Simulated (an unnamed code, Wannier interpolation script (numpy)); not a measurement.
# Strain and the Hall conductivities of LiAg, part 2 of 2

How sensitive is the Hall response of LiAg to the lattice?

unnamed code; PBE, plane waves, spinors with spin–orbit coupling; Wannier interpolation.

So far. Step 5 (SCF on spinors, the unnamed code): The run, held to time reversal, converged; its Fermi energy lies at 10.31 eV on this program's zero. Step 8 (Self-consistent run, the unnamed code): The run, held to time reversal, converged; its Fermi energy lies at 10.78 eV on this program's zero.

## 9. Wannier functions

Level of this step: PBE plane-wave DFT on spinors with spin-orbit coupling, PAW potentials; Wannier functions (unnamed code).

The Wannier step is made anew for this run.

Trial orbitals: Li 2s, Li 2p, Ag 5s, Ag 5p and Ag 4d (26 spinor functions). The windows are counted from the Fermi energy of the run before: outer to 40.2 eV above it, frozen to 3.0 eV.

Input file input.yaml:

```yaml
crystal:
  lattice:
    - [3.13599781, 0.0, 0.0]
    - [0.0, 3.13599781, 0.0]
    - [0.0, 0.0, 3.13599781]
  atoms:
    - { symbol: Li, position: [0.0, 0.0, 0.0] }
    - { symbol: Ag, position: [0.5, 0.5, 0.5] }
kpoints:
  mp_grid: { grid: [7, 7, 7] }
scf:
  occupations: { method: fermi_dirac, width: 0.05 }
  n_extra_bands: 16
  max_iter: 120
hamiltonian:
  xc: pbe
magnetization:
  noncollinear: true
  spin_orbit: true
checkpoint:
  read: ck
output:
  wannier:
    kmesh: [5, 5, 5]
    projections:
      - { species: Li, l: s, shell: 2 }
      - { species: Li, l: p, shell: 2 }
      - { species: Ag, l: s, shell: 5 }
      - { species: Ag, l: p, shell: 5 }
      - { species: Ag, l: d, shell: 4 }
    seedname: w
    disentanglement: { window: [4.31, 50.94], frozen_window: [4.31, 13.78] }
```

The run is started by

```bash
$ dft run input.yaml --threads 4 --pin off --max-ram 9216MiB --backend cpu --events-out ev --progress --plain --runs-dir out
```

Numbers of over 12 decimals in the logs are rounded to 6 here.

Log:

```text
[...]
Crystal: 2 atoms, lattice volume = 30.841 Å³
Basis set: ecut = 420 eV, 619 PW (Γ)
Bands: 38, of which v1, the nominal top of the filled ones, is band 22 counted from 1 (21 counted from 0)
Symmetry: 48 space group operations + 48 with time reversal
[...]
k-points: 20 of 343
Projection manifold: j_resolved (fully-relativistic pseudo-atomic orbitals)
[...]
k-point 0: bands = [... 18 lower, 6.6510, 6.6510, 6.9637, 6.9637, 17.4087, 17.4087, 17.7030, 17.7030, ... 12 higher]
  k-point 1: bands = [... 18 lower, 6.6112, 6.6112, 6.9007, 6.9007, 15.8353, 15.8353, 17.9803, 17.9803, ... 12 higher]
  k-point 2: bands = [... 18 lower, 6.5043, 6.5043, 6.8457, 6.8457, 13.0361, 13.0361, 19.2815, 19.2815, ... 12 higher]
  k-point 19: bands = [... 18 lower, 7.1467, 7.1467, 12.9687, 12.9687, 14.7239, 14.7239, 14.9393, 14.9393, ... 12 higher]
[key lines of the parts left out:]
SCF converged after 2 iterations
Magnetization: |M| = 0.0000 μB,  M = (+0.0000, +0.0000, +0.0000) μB
Free energy (F): -7798.021433 eV
Fermi energy:    10.779185 eV
```

Wall time 6.3 s (4 threads of AMD EPYC 9R14 (Zen 4), shared host); peak memory 0.72 GiB.

The run warns that some states missed the solver's threshold; the test on the path below shows whether that reached the model.

The run wrote the overlaps, projections and energies for the next step.

## 10. Interpolation on dense meshes

The script again builds its own model from the overlaps and sums it.

Input file berry.in:

```
seed = w
model = projections
fermi_energy = 10.77918
temperature = 100
threads = 4
electrons = 12
meshes = 30 30 30  65 65 65  100 100 100
reduce_mesh = true
outer_window = 4.31 50.01
frozen_window = 4.31 13.78
subspace_iterations = 15
spread_steps = 150
start = atomic
l_leaves_out = 2 4  # p shells of the metals
broadening = 0.05
bands_file = bands.tsv
path = 0 0 0  0 0.5 0  0.5 0.5 0  0 0 0  0.5 0.5 0.5  0 0.5 0
check_window = 1.5
```

The run is started by

```bash
$ python berry.py berry.in
```

Log:

```text
Wannier interpolation of Berry-phase quantities

 bands 72, functions 26, k-points 125 (5 5 5), neighbours 6
 states in the outer window: 54 to 60; frozen: 12 to 14
 subspace: Omega_I = 18.4936 A^2 after 15 iterations; least singular value of the projections 5.09e-02; spread descent 45 steps; share on the trial orbitals 0.9830
 total spread 30.4403 A^2
   n      centre (A)                     spread (A^2)
   1    0.0000    0.0000    0.0000     1.4249
   2    0.0000    0.0000    0.0000     1.4249
   3    0.0000    0.0000    0.0000     1.2125
   4    0.0000    0.0000    0.0000     1.2125
   5    0.0000    0.0000    0.0000     1.2126
   6    0.0000    0.0000    0.0000     1.2126
[...]
sums are averaged over 96 operations of the point group (48 with time reversal)
 Fermi level of the model for 12 electrons at 100 K: 10.6714 eV (-108 meV from the typed one)

 bands on the path within 1.5 eV of the Fermi level: miss against the run's own, r.m.s. 40.7 meV, largest 118 meV (232 levels)
 model ready after 6 s

 anomalous Hall conductivity at the Fermi level (S/cm)
   mesh            T = 0: yz          zx          xy    |  T: yz          zx          xy       seconds   points summed
   30   30   30          0.0         0.0         0.0  |         0.0         0.0         0.0       6.2     27000
   65   65   65          0.0         0.0         0.0  |         0.0         0.0         0.0       2.6     10500
  100  100  100          0.0         0.0         0.0  |         0.0         0.0         0.0       8.1     35750
 mesh 30 30 30: spin Hall z:xy x:yz y:zx     259.0     259.0     259.0; orbital    -514.6    -514.6    -514.6; Nernst   0.000   0.000   0.000
 mesh 65 65 65: spin Hall z:xy x:yz y:zx     257.7     257.7     257.7; orbital    -519.4    -519.4    -519.4; Nernst   0.000   0.000   0.000
 mesh 100 100 100: spin Hall z:xy x:yz y:zx     258.0     258.0     258.0; orbital    -520.8    -520.8    -520.8; Nernst   0.000   0.000   0.000
 largest part removed by the averaging on the shifted mesh 30 30 30 (noise of model and mesh): ahc 0, shc 5, ohc 6

 at the Fermi level, T = 100 K: states below 11.999, density of states 0.564 /eV a cell
[...]
plasma energies xx yy zz (eV):    7.428    7.428    7.428
[...]
spin Hall conductivity ((hbar/e) S/cm); rows current, columns field
   x         0.0        0.0        0.0
             0.0        0.0      258.0
             0.0     -258.0        0.0
   y         0.0        0.0     -258.0
             0.0        0.0        0.0
           258.0        0.0        0.0
   z         0.0      258.0        0.0
          -258.0        0.0        0.0
             0.0        0.0        0.0
 orbital (atom-centred) Hall conductivity ((hbar/e) S/cm); rows current, columns field
   x         0.0        0.0        0.0
             0.0        0.0     -520.8
             0.0      520.8        0.0
   y         0.0        0.0      520.8
             0.0        0.0        0.0
          -520.8        0.0        0.0
   z         0.0     -520.8        0.0
           520.8        0.0        0.0
             0.0        0.0        0.0
[...]
done after 23 s
```

Run time: 24 s. Hardware: 4 threads; peak memory 0.38 GiB.

Counting electrons on the dense mesh moves the Fermi energy by -108 meV from the typed one; the mesh and smearing of the self-consistent run and the miss of the model all enter. All sums of the script use the moved value.

The model follows the run's bands within 1.5 eV of the Fermi energy to 41 meV r.m.s. and 118 meV at worst, inside the 50 and 400 meV that were set as limits.

On the meshes from coarse to fine the spin Hall component z:xy at 100 K reads 259, 258 and 258 (hbar/e) S/cm. The last step changes it by under 1 %, so at the Fermi energy the sum has settled for this model.

## 11. Summary of results

| Property | Result |
| --- | --- |
| comparison | none obtained |

In words: Fewer than two runs gave values that stand (unstrained: the model missed its limits and axial strain -0.040: the model missed its limits), so the series gives no comparison.

[Logs and program files are shortened in this print: banners, set-up blocks, solver, clock and traceback lines can be left out without a mark of their own.]

[Logs are printed without paths, hosts, clocks, repeated set-up lines and the standing remarks that a program may print on its own settings, such as how far it seeks lower states.]

[Hosts, paths, dates, database ids (printed as entryN), source tags and the programs' standing remarks are cut or masked in the printed files.]

[Where a cell is said to come from a database of computed structures, the database is the Materials Project.]

[Lattice constants of own cells that a recipe calls measured were typed without a cited source.]
